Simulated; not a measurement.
# The hydrogen on a lattice site H_O in AlPO4 (P3_121) at charge +1

How does the lattice of AlPO4 (P3_121) respond to H_O at charge +1, and which states lie at the filling edge? The model is a cell of 72 host atoms with 1 O taken out and 1 H put in.

Method: plane-wave PAW DFT, PBEsol; relaxation and single points of a defect supercell at fixed charge in a uniform background.

**1. Set-up**

The cell holds 72 atoms: 12 Al, 12 P, 47 O and 1 H. Its edges and angles: a = 9.958 Å, b = 9.958 Å, c = 11.022 Å, α = 90.0°, β = 90.0°, γ = 120.0°. It derives from AlPO4 (space group P3_121). Nearest the centre at fractional (0.293, 0.421, 0.450): H8 at 0.00 Å, P6 at 1.54 Å, Al19 at 1.75 Å, O10 at 2.48 Å, O13 at 2.50 Å, O18 at 2.53 Å, O31 at 2.81 Å, O16 at 2.85 Å. The cell carries charge +1.

Known beforehand: the electronic dielectric constant, (2.41, 2.41, 2.45), and the static one, 4.71, from a response run on this crystal (DFPT, PBEsol) at that run's own cell.

The cell's shortest repeat is 10.0 Å.

**2. Relaxation, PBEsol**

Each atom starts 0.05 Å or so off its site in a random direction. Forces are taken at one point at (¼, ¼, ¼). The cell holds 1 electron fewer than the neutral one, with a uniform background that keeps it neutral on the whole.

qp1.relax/input.yaml

```yaml
crystal:
  lattice:
    - [9.957685, 6.0e-08, 0.0]
    - [-4.97884255, 8.62360814, 0.0]
    - [0.0, 0.0, 11.02217119]
  atoms:
    - { symbol: Al, position: [0.23358586, 0.0, 0.33333333] }
    - { symbol: Al, position: [0.0, 0.23358586, 0.66666667] }
    - { symbol: Al, position: [0.26641414, 0.26641414, 0.0] }
    - { symbol: P, position: [0.23366027, 0.0, 0.83333333] }
    - { symbol: P, position: [0.0, 0.23366027, 0.16666667] }
    - { symbol: P, position: [0.26633973, 0.26633973, 0.5] }
    - { symbol: O, position: [0.12864731, 0.20722959, 0.11620082] }
    - { symbol: H, position: [0.29277041, 0.42141772, 0.44953416] }
    - { symbol: O, position: [0.07858228, 0.37135269, 0.78286749] }
    - { symbol: O, position: [0.42141772, 0.29277041, 0.55046584] }
    - { symbol: O, position: [0.37135269, 0.07858228, 0.21713251] }
    - { symbol: O, position: [0.20722959, 0.12864731, 0.88379918] }
    - { symbol: O, position: [0.20768201, 0.14553231, 0.3975139] }
    - { symbol: O, position: [0.35446769, 0.0621497, 0.73084723] }
    - { symbol: O, position: [0.4378503, 0.29231799, 0.06418056] }
    - { symbol: O, position: [0.0621497, 0.35446769, 0.26915277] }
    - { symbol: O, position: [0.29231799, 0.4378503, 0.93581944] }
    - { symbol: O, position: [0.14553231, 0.20768201, 0.6024861] }
    - { symbol: Al, position: [0.23358586, 0.5, 0.33333333] }
    - { symbol: Al, position: [0.0, 0.73358586, 0.66666667] }
    - { symbol: Al, position: [0.26641414, 0.76641414, 0.0] }
    - { symbol: P, position: [0.23366027, 0.5, 0.83333333] }
    - { symbol: P, position: [0.0, 0.73366027, 0.16666667] }
    - { symbol: P, position: [0.26633973, 0.76633973, 0.5] }
    - { symbol: O, position: [0.12864731, 0.70722959, 0.11620082] }
    - { symbol: O, position: [0.29277041, 0.92141772, 0.44953416] }
    - { symbol: O, position: [0.07858228, 0.87135269, 0.78286749] }
    - { symbol: O, position: [0.42141772, 0.79277041, 0.55046584] }
    - { symbol: O, position: [0.37135269, 0.57858228, 0.21713251] }
    - { symbol: O, position: [0.20722959, 0.62864731, 0.88379918] }
    - { symbol: O, position: [0.20768201, 0.64553231, 0.3975139] }
    - { symbol: O, position: [0.35446769, 0.5621497, 0.73084723] }
    - { symbol: O, position: [0.4378503, 0.79231799, 0.06418056] }
    - { symbol: O, position: [0.0621497, 0.85446769, 0.26915277] }
    - { symbol: O, position: [0.29231799, 0.9378503, 0.93581944] }
    - { symbol: O, position: [0.14553231, 0.70768201, 0.6024861] }
    - { symbol: Al, position: [0.73358586, 0.0, 0.33333333] }
    - { symbol: Al, position: [0.5, 0.23358586, 0.66666667] }
    - { symbol: Al, position: [0.76641414, 0.26641414, 0.0] }
    - { symbol: P, position: [0.73366027, 0.0, 0.83333333] }
    - { symbol: P, position: [0.5, 0.23366027, 0.16666667] }
    - { symbol: P, position: [0.76633973, 0.26633973, 0.5] }
    - { symbol: O, position: [0.62864731, 0.20722959, 0.11620082] }
    - { symbol: O, position: [0.79277041, 0.42141772, 0.44953416] }
    - { symbol: O, position: [0.57858228, 0.37135269, 0.78286749] }
    - { symbol: O, position: [0.92141772, 0.29277041, 0.55046584] }
    - { symbol: O, position: [0.87135269, 0.07858228, 0.21713251] }
    - { symbol: O, position: [0.70722959, 0.12864731, 0.88379918] }
    - { symbol: O, position: [0.70768201, 0.14553231, 0.3975139] }
    - { symbol: O, position: [0.85446769, 0.0621497, 0.73084723] }
    - { symbol: O, position: [0.9378503, 0.29231799, 0.06418056] }
    - { symbol: O, position: [0.5621497, 0.35446769, 0.26915277] }
    - { symbol: O, position: [0.79231799, 0.4378503, 0.93581944] }
    - { symbol: O, position: [0.64553231, 0.20768201, 0.6024861] }
    - { symbol: Al, position: [0.73358586, 0.5, 0.33333333] }
    - { symbol: Al, position: [0.5, 0.73358586, 0.66666667] }
    - { symbol: Al, position: [0.76641414, 0.76641414, 0.0] }
    - { symbol: P, position: [0.73366027, 0.5, 0.83333333] }
    - { symbol: P, position: [0.5, 0.73366027, 0.16666667] }
    - { symbol: P, position: [0.76633973, 0.76633973, 0.5] }
    - { symbol: O, position: [0.62864731, 0.70722959, 0.11620082] }
    - { symbol: O, position: [0.79277041, 0.92141772, 0.44953416] }
    - { symbol: O, position: [0.57858228, 0.87135269, 0.78286749] }
    - { symbol: O, position: [0.92141772, 0.79277041, 0.55046584] }
    - { symbol: O, position: [0.87135269, 0.57858228, 0.21713251] }
    - { symbol: O, position: [0.70722959, 0.62864731, 0.88379918] }
    - { symbol: O, position: [0.70768201, 0.64553231, 0.3975139] }
    - { symbol: O, position: [0.85446769, 0.5621497, 0.73084723] }
    - { symbol: O, position: [0.9378503, 0.79231799, 0.06418056] }
    - { symbol: O, position: [0.5621497, 0.85446769, 0.26915277] }
    - { symbol: O, position: [0.79231799, 0.9378503, 0.93581944] }
    - { symbol: O, position: [0.64553231, 0.70768201, 0.6024861] }
  host:
    repeats: [2, 2, 1]
    atoms:
      - { symbol: Al, position: [0.46717172, 0.0, 0.33333333] }
      - { symbol: Al, position: [0.0, 0.46717172, 0.66666667] }
      # ... 16 more atoms of the perfect host
total_charge: 1
basis:
  ecutwfc: 420
  xc_grid: 2
hamiltonian:
  xc: pbesol
kpoints:
  mp_grid: { grid: [1, 1, 1], shift: [0.25, 0.25, 0.25] }
scf:
  occupations: { method: fixed }
  max_iter: 80
output:
  forces: true
  charged_corrections:
    epsilon: [2.41, 2.41, 2.45]
    static_epsilon: 4.71
    defect_position: [0.29277, 0.421418, 0.449534]
relax:
  f_tol: 0.02
  max_steps: 80
  random_displacement: { amplitude: 0.05, seed: 3590 }
checkpoint:
  write: "../qp1.relax.run"
  compress: false
  write_wavefunctions: true
  write_every: 100000
```

Command:

```
$ dft run input.yaml --threads 4 --pin off --max-ram 7536MiB --backend cpu --events-out ev --progress --plain --runs-dir out
```

Numbers of over 12 decimals in the logs are rounded to 6 here.

Output:

```text
[... repeated set-up lines and file paths are left out, and long positions are rounded to six places ...]
Engine: dft, x86_64-unknown-linux-gnu
Pseudopotentials: kind: paw
Pseudopotential: Al, paw, valence charge 3, recommended cutoff 420 eV (normal), Al.paw
Pseudopotential: P, paw, valence charge 5, recommended cutoff 420 eV (normal), P.paw
Pseudopotential: O, paw, valence charge 6, recommended cutoff 420 eV (normal), O.paw
Pseudopotential: H, paw, valence charge 1, recommended cutoff 420 eV (normal), H.paw
Functional definition: PBEsol
  exchange = pbesol_x
  correlation = pbesol_c
Crystal: 72 atoms, lattice volume = 946.487 Å³
Basis set: ecut = 420 eV, 18493 PW (Γ), exchange–correlation on 144×144×150 points (8 copies of the dense FFT grid, shifted against one another)
Bands: 261, of which v1, the nominal top of the filled ones, is band 189 counted from 1 (188 counted from 0)
Symmetry: 1 space group operations
k-points: 1
Non-local potential: Al, projectors of the file, l = 0: 2, l = 1: 2, l = 2: 1
Non-local potential: P, projectors of the file, l = 0: 2, l = 1: 2, l = 2: 2
Non-local potential: O, projectors of the file, l = 0: 2, l = 1: 2, l = 2: 1
Non-local potential: H, projectors of the file, l = 0: 2, l = 1: 1
PAW form: soft (Blöchl's): semilocal exchange-correlation on the pseudo side does not see the compensation charge
PAW frozen core: Al, regenerated for the run's functional, and the local potential with it (the file was generated under x = pbe(κ = 0.804, μ = 0.219515), c = pbe(β = 0.066725))
PAW frozen core: P, regenerated for the run's functional, and the local potential with it (the file was generated under x = pbe(κ = 0.804, μ = 0.219515), c = pbe(β = 0.066725))
PAW frozen core: O, regenerated for the run's functional, and the local potential with it (the file was generated under x = pbe(κ = 0.804, μ = 0.219515), c = pbe(β = 0.066725))
PAW one-centre angular grid: Al, 110 points (default); XC on 64 Gauss nodes
PAW one-centre angular grid: P, 110 points (default); XC on 64 Gauss nodes
PAW one-centre angular grid: O, 110 points (default); XC on 64 Gauss nodes
PAW one-centre angular grid: H, 110 points (default); XC on 64 Gauss nodes
Initial density: superposition of atomic densities (neutral atoms scaled as one to the charged cell's electrons: chi_scale 0, normalization atom), corrected by the library's trained network
Initial wavefunctions: pseudopotential atomic-orbital guess
Functional: x = pbesol(κ = 0.804, μ = 0.123457), c = pbesol(β = 0.046)
SCF iter   1: F=—  HF=-41619.212940 eV  |F-HF|=—  |Δ(HF+E_count)|=         —  Δρ=6.68e-3  dr2=7.50e-1  ethr=1.77e-3  ⟨swp⟩=7.0  Hψ=955  notcnv=0  defer=69
preconditioner: auto → Resta (q_TF=auto, 2.341 Å⁻¹)  ε∞=3.0  [insulator: Δε(μ)=3.310 eV  Ē_g=16.573 eV  n_scr=212 (ndim 8)  ℏωp=23.5 eV  f_vac=0.128  ε∞_Penn≈3.0]
SCF iter   2: F=—  HF=-41619.003785 eV  |F-HF|=—  |Δ(HF+E_count)|=   2.09e-1  Δρ=2.29e-3  dr2=1.75e-1  ethr=1.98e-4  ⟨swp⟩=4.0  Hψ=419  notcnv=0  defer=70
SCF iter   3: F=—  HF=-41618.946744 eV  |F-HF|=—  |Δ(HF+E_count)|=   5.70e-2  Δρ=1.42e-3  dr2=2.88e-2  ethr=4.62e-5  ⟨swp⟩=5.0  Hψ=377  notcnv=0  defer=70
SCF iter   4: F=—  HF=-41618.937532 eV  |F-HF|=—  |Δ(HF+E_count)|=   9.21e-3  Δρ=5.08e-4  dr2=2.49e-3  ethr=7.63e-6  ⟨swp⟩=4.0  Hψ=453  notcnv=0  defer=70
SCF iter   5: F=—  HF=-41618.936303 eV  |F-HF|=—  |Δ(HF+E_count)|=   1.23e-3  Δρ=3.30e-4  dr2=8.11e-4  ethr=6.58e-7  ⟨swp⟩=3.0  Hψ=385  notcnv=0  defer=70
SCF iter   6: F=—  HF=-41618.936157 eV  |F-HF|=—  |Δ(HF+E_count)|=   1.46e-4  Δρ=8.32e-5  dr2=6.10e-5  ethr=2.15e-7  ⟨swp⟩=3.0  Hψ=385  notcnv=0  defer=70
SCF iter   7: F=-41618.936182 eV  HF=-41618.936179 eV  |F-HF|=3.32e-6  |Δ(HF+E_count)|=   2.22e-5  Δρ=2.35e-5  dr2=5.61e-6  ethr=2.65e-9  ⟨swp⟩=5.0  Hψ=910  notcnv=0
SCF 1 converged in 7 iterations: F = -41618.936182 eV  dr2 = 5.61e-6
  greatest PAW one-centre occupation: 0.870 electrons in one spin orbital (limit 2), on the O atom at site 12 (counted from 0), in its partial waves of l = 0
relax step   1: F+E_penalty+E_count = -41618.93618221 eV  Δ(F+E_penalty+E_count) = +0.000e0 eV  max|allowed force component| = 5.169e0 eV/Å  Δτ_max = 0.0000 Å  (7 SCF iters, dr2 threshold 1.00e-5 eV, accepted)
[... the SCF cycles and remarks between the steps are left out from here to the last step ...]
relax step   2: F+E_penalty+E_count = -41621.14515196 eV  Δ(F+E_penalty+E_count) = -2.209e0 eV  max|allowed force component| = 2.955e0 eV/Å  Δτ_max = 0.0861 Å  (6 SCF iters, dr2 threshold 1.00e-4 eV, accepted)
relax step   3: F+E_penalty+E_count = -41622.72976081 eV  Δ(F+E_penalty+E_count) = -1.585e0 eV  max|allowed force component| = 6.025e-1 eV/Å  Δτ_max = 0.1632 Å  (7 SCF iters, dr2 threshold 1.00e-4 eV, accepted)
relax step   4: F+E_penalty+E_count = -41622.85835834 eV  Δ(F+E_penalty+E_count) = -1.286e-1 eV  max|allowed force component| = 4.723e-1 eV/Å  Δτ_max = 0.0751 Å  (5 SCF iters, dr2 threshold 2.27e-5 eV, accepted)
relax step   5: F+E_penalty+E_count = -41622.98819621 eV  Δ(F+E_penalty+E_count) = -1.298e-1 eV  max|allowed force component| = 3.749e-1 eV/Å  Δτ_max = 0.1710 Å  (7 SCF iters, dr2 threshold 1.39e-5 eV, accepted)
relax step   6: F+E_penalty+E_count = -41623.07558753 eV  Δ(F+E_penalty+E_count) = -8.739e-2 eV  max|allowed force component| = 4.345e-1 eV/Å  Δτ_max = 0.1941 Å  (6 SCF iters, dr2 threshold 8.64e-5 eV, accepted)
relax step   7: F+E_penalty+E_count = -41623.21106504 eV  Δ(F+E_penalty+E_count) = -1.355e-1 eV  max|allowed force component| = 4.504e-1 eV/Å  Δτ_max = 0.1947 Å  (6 SCF iters, dr2 threshold 1.00e-4 eV, accepted)
relax step   8: F+E_penalty+E_count = -41623.38721558 eV  Δ(F+E_penalty+E_count) = -1.762e-1 eV  max|allowed force component| = 6.820e-1 eV/Å  Δτ_max = 0.1961 Å  (6 SCF iters, dr2 threshold 1.00e-4 eV, accepted)
relax step   9: F+E_penalty+E_count = -41623.60912481 eV  Δ(F+E_penalty+E_count) = -2.219e-1 eV  max|allowed force component| = 9.256e-1 eV/Å  Δτ_max = 0.1965 Å  (6 SCF iters, dr2 threshold 1.00e-4 eV, accepted)
relax step  10: F+E_penalty+E_count = -41623.68314389 eV  Δ(F+E_penalty+E_count) = -7.402e-2 eV  max|allowed force component| = 1.045e0 eV/Å  Δτ_max = 0.1972 Å  (6 SCF iters, dr2 threshold 1.00e-4 eV, accepted)
relax step  11: F+E_penalty+E_count = -41623.77128398 eV  Δ(F+E_penalty+E_count) = -8.814e-2 eV  max|allowed force component| = 2.237e-1 eV/Å  Δτ_max = 0.0802 Å  (5 SCF iters, dr2 threshold 1.00e-4 eV, accepted)
relax step  12: F+E_penalty+E_count = -41623.81336775 eV  Δ(F+E_penalty+E_count) = -4.208e-2 eV  max|allowed force component| = 2.460e-1 eV/Å  Δτ_max = 0.2000 Å  (7 SCF iters, dr2 threshold 3.13e-6 eV, accepted)
relax step  13: F+E_penalty+E_count = -41623.81661997 eV  Δ(F+E_penalty+E_count) = -3.252e-3 eV  max|allowed force component| = 1.491e-1 eV/Å  Δτ_max = 0.0834 Å  (6 SCF iters, dr2 threshold 3.78e-6 eV, accepted)
relax step  14: F+E_penalty+E_count = -41623.81568442 eV  Δ(F+E_penalty+E_count) = +9.356e-4 eV  max|allowed force component| = 3.235e-1 eV/Å  Δτ_max = 0.0772 Å  (6 SCF iters, dr2 threshold 8.18e-6 eV, rejected (line search))
relax step  15: F+E_penalty+E_count = -41623.82518664 eV  Δ(F+E_penalty+E_count) = -8.567e-3 eV  max|allowed force component| = 4.517e-2 eV/Å  Δτ_max = 0.0376 Å  (8 SCF iters, accepted)
relax step  16: F+E_penalty+E_count = -41623.82694445 eV  Δ(F+E_penalty+E_count) = -1.758e-3 eV  max|allowed force component| = 5.629e-2 eV/Å  Δτ_max = 0.0358 Å  (7 SCF iters, accepted)
SCF iter   1: F=—  HF=-41623.829365 eV  |F-HF|=—  |Δ(HF+E_count)|=         —  Δρ=6.66e-4  dr2=2.32e-3  ethr=6.12e-6  ⟨swp⟩=6.0  Hψ=553  notcnv=0  defer=70
SCF iter   2: F=—  HF=-41623.828834 eV  |F-HF|=—  |Δ(HF+E_count)|=   5.31e-4  Δρ=3.47e-4  dr2=6.23e-4  ethr=6.13e-7  ⟨swp⟩=2.0  Hψ=332  notcnv=0  defer=70
SCF iter   3: F=—  HF=-41623.828676 eV  |F-HF|=—  |Δ(HF+E_count)|=   1.58e-4  Δρ=7.91e-5  dr2=4.09e-5  ethr=1.65e-7  ⟨swp⟩=2.0  Hψ=371  notcnv=0  defer=70
SCF iter   4: F=—  HF=-41623.827320 eV  |F-HF|=—  |Δ(HF+E_count)|=   1.36e-3  Δρ=2.37e-5  dr2=3.59e-6  ethr=1.08e-8  ⟨swp⟩=2.0  Hψ=443  notcnv=0  defer=70
SCF iter   5: F=—  HF=-41623.827320 eV  |F-HF|=—  |Δ(HF+E_count)|=   8.15e-7  Δρ=5.51e-6  dr2=2.98e-7  ethr=9.51e-10  ⟨swp⟩=2.0  Hψ=371  notcnv=0  defer=70
SCF iter   6: F=-41623.827321 eV  HF=-41623.827321 eV  |F-HF|=1.47e-9  |Δ(HF+E_count)|=   1.88e-7  Δρ=2.81e-6  dr2=6.44e-8  ethr=2.65e-11  ⟨swp⟩=5.0  Hψ=798  notcnv=0
SCF 17 converged in 6 iterations: F = -41623.827321 eV  dr2 = 6.44e-8
relax step  17: F+E_penalty+E_count = -41623.82732052 eV  Δ(F+E_penalty+E_count) = -3.761e-4 eV  max|allowed force component| = 1.474e-2 eV/Å  Δτ_max = 0.0106 Å  (6 SCF iters, accepted)
NSCF: frozen V_eff on 1 k-points
the band table was solved once a step of the walk had ended and its energy, with any forces and stress, was formed, with the checks that follow a solve (1412 applications of the Hamiltonian). They found nothing against the state; [...]
SCF converged after 6 iterations
Free energy (F): -41623.827321 eV
Harris-Foulkes:  -41623.827321 eV  (|F-HF|=1.47e-9)
Internal energy: -41623.827321 eV  (E = F + TS)
E sigma→0 (E₀):  -41623.827321 eV
Fermi energy:    2.000947 eV
--- Per-component energies (eV) ---
  E_band       = -1879.829325
  E_kinetic    = 9593.195228
  E_local      = -24916.220487  (includes V_loc(G=0)·N_el)
  E_nonlocal   = 2762.459920
  E_hartree    = 9026.415463
  E_xc         = -4659.651028
  E_vxc        = -5510.143641  (∫ρ·V_xc dr)
  E_paw        = -19307.563169  (= ΣΔE_a)
  E_vpaw       = -1862.058428  (= ΣTr[D̂ρ^β])
  E_aug_tail   = 0.117556  (compensation charges beyond the density's cutoff)
  E_ewald      = -14125.022157
  E_core_change = 2.441353  (= ΣΔE_core)
  E_smearing   = -0.000000  (= −TS)
  E_closure    = 0.000000  (closes the sum)
  E_deformation_potential = 11.198948  (in the stress; not in F)
  Σ components = -41623.827321   (vs F -41623.827321, Δ=0.00e0)
--- Forces (eV/Å), atoms counted from 1 ---
  atom   1  Al    -0.00135985    -0.00143895     0.00148035
  atom   2  Al    -0.00009372    -0.00437041     0.00393266
  [... 3 atoms left out ...]
  atom   6  P     -0.00168131     0.01474166    -0.00171194
  [... 1 atom left out ...]
  atom   8  H      0.00668916    -0.01373383     0.00175870
  [... 1 atom left out ...]
  atom  10  O      0.00337534    -0.00183944     0.00360473
  [... 2 atoms left out ...]
  atom  13  O      0.00041425    -0.00445220    -0.00027957
  [... 2 atoms left out ...]
  atom  16  O      0.00036565    -0.00080422     0.00161200
  [... 1 atom left out ...]
  atom  18  O     -0.00015584    -0.00055569    -0.00248941
  atom  19  Al    -0.00149137     0.00462894    -0.00555371
  [... 9 atoms left out ...]
  atom  29  O      0.00050266    -0.00083480    -0.00081945
  [... 1 atom left out ...]
  atom  31  O     -0.00063724     0.00098492     0.00200328
  atom  32  O     -0.00058557     0.00010439    -0.00460543
  [... 40 atoms left out ...]
  max |Σ_I F_I| component: 2.62e-5 eV/Å
--- Charged-cell corrections in eV (Makov–Payne, q = +1.000 e, ε = 4.710) ---
  F (periodic)     = -41623.827321  (uncorrected; the corrections below are reported, never added to it)
  E_corr1          = +0.440740  (monopole, q²α_M/2εL)
  F Makov-Payne    = -41623.386580  (F + E_corr1; no measured alignment; for a localised charge, not one spread in a band: unchecked)
  no potential alignment in this run, which stands beside a crystal: run the host's input off dft write-host-input, and read the two finished runs by dft place-levels (neither reads a slab, a wire or a sheet, whose cell leaves a vacuum)
--- Band table (eV) ---
  k-point 0: bands = ["-18.7925", "-18.1520", "-18.0509", "-18.0271", [... 253 left out ...] "13.2999", "13.3530", "13.4101", "13.4687"]
--- Relaxed structure (17 steps of the walk, 16 accepted, 0 SCFs on fresh bases) ---
  F+E_penalty+E_count = -41623.82732052 eV   max|allowed force component| = 1.474e-2 eV/Å
  atoms:
    - { symbol: Al, position: [0.241600, 0.011320, 0.334353] }
    - { symbol: Al, position: [-0.006956, 0.228896, 0.671393] }
    [... 3 atoms left out ...]
    - { symbol: P, position: [0.263987, 0.262164, 0.506574] }
    [... 1 atom left out ...]
    - { symbol: H, position: [0.293851, 0.407693, 0.463914] }
    [... 1 atom left out ...]
    - { symbol: O, position: [0.416665, 0.283881, 0.557222] }
    [... 2 atoms left out ...]
    - { symbol: O, position: [0.208050, 0.153131, 0.396608] }
    [... 2 atoms left out ...]
    - { symbol: O, position: [0.063681, 0.377405, 0.254653] }
    [... 1 atom left out ...]
    - { symbol: O, position: [0.139483, 0.205150, 0.604863] }
    - { symbol: Al, position: [0.188357, 0.575516, 0.252963] }
    [... 9 atoms left out ...]
    - { symbol: O, position: [0.366033, 0.603195, 0.201646] }
    [... 1 atom left out ...]
    - { symbol: O, position: [0.199866, 0.655828, 0.393187] }
    - { symbol: O, position: [0.342304, 0.557746, 0.724143] }
    [... 40 atoms left out ...]
```

Run time: 2.1 min. Hardware: 4 threads of Intel Xeon Platinum 8223CL at 3.00GHz (Skylake/Cascade Lake), shared host; peak memory 1.7 GiB.

(Continued in part 2 of 2.)

[Logs are printed without paths, hosts, clocks, repeated set-up lines and the standing remarks that a program may print on its own settings, such as how far it seeks lower states.]

[Hosts, paths, dates, database ids (printed as entryN), source tags and the programs' standing remarks are cut or masked in the printed files.]

[A defect's name tells the site on which it was built; relaxed atoms can leave that site.]

[For some hosts the program warned that the k-mesh of the response run may be too coarse for force constants and the static dielectric constant; such warnings are not shown here.]
